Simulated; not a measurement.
System: MnSe (R-3m), space group R-3m.

Symmetry: R-3m, No. 166, trigonal system. The conventional cell has a = 3.750 Å, b = 3.750 Å, c = 9.143 Å, α = 90.00°, β = 90.00°, γ = 120.00°. Mn has 6 Se at 2.65 Å nearest. Se has 6 Mn at 2.65 Å nearest. Farther neighbours and most contacts between anions are not listed.

```
Mn Se
1.0
     2.65167    0.00000   -2.65167
     2.65167   -2.65167    0.00000
    -2.63534   -2.63534   -5.28700
Mn Se
2 2
Cartesian
  0.0082 -2.6435 -2.6435
  0.0000 0.0000 0.0000
  0.0122 -2.6394 -5.2911
  2.6558 -2.6476 -2.6476
```

Level of theory: DFT PBEsol, scalar-relativistic, plane waves, PAW; PAW set soft_1. Run with cutoff 420 eV, 12×12×12 k-mesh, Gaussian occupations, smearing width 0.02 eV, collinear spin, PAW set soft 1, starting moments -4.46 4.46 0 0 μB. The run is spin-polarised. With the field response the log warns that the k mesh is coarse for the force constants too, so the frequencies may not be converged. The magnetic order is imposed (antiferromagnetic, q = (0.5, 0.5, 0.5), in the reciprocal basis of the primitive cell) and the runs use its cell of 4 atoms, a multiple of the chemical cell, so that Γ here also holds zone-boundary modes of the chemical cell; it can lower the symmetry of the database entry. The magnetic state is the one that the run reached from its starting moments; a lower one was not ruled out. In this run the field response is not settled by the k meshes in reach, so its dielectric tensor, Born charges and longitudinal modes are rough. The PAW files were made for PBE and serve the other functionals too.

The database entry behind the starting cell differs from later determinations by our own check (about 0.4 % short), so it need not match the best structure at ambient conditions.

Question: Predict the Born charge (rows field, columns displacement).

Neutrality makes the Born charges add up to zero. The most electronegative element, Se, alone carries negative charge. Symmetry leaves 2 kinds of site among the 4 atoms, and equivalent atoms share their principal values. Mean Born charge (rows field, columns displacement): Mn1 2.96, Se3 -2.96 e.

Born charge (rows field, columns displacement) (e), principal values of the symmetric part by kind of site:

```csv
atom,atoms with these values,low,middle,high,mean
Mn1,2,2.25,3.32,3.32,2.96
Se3,2,-3.32,-3.32,-2.25,-2.96
```

In full for Se3:

```
-2.96  0.35  0.35
 0.35 -2.96  0.35
 0.35  0.35 -2.96
```

Measured cost: 16 min on 4 threads of AMD EPYC 7B13 (Zen 3), shared host (DFPT phonons, PBEsol, spin-polarised, MnSe, 4 atoms, k-mesh 12×12×12, cutoff 420 eV).

[Logs are printed without paths, hosts, clocks, repeated set-up lines and the standing remarks that a program may print on its own settings, such as how far it seeks lower states.]

[Hosts, paths, dates, database ids (printed as entryN), source tags and the programs' standing remarks are cut or masked in the printed files.]
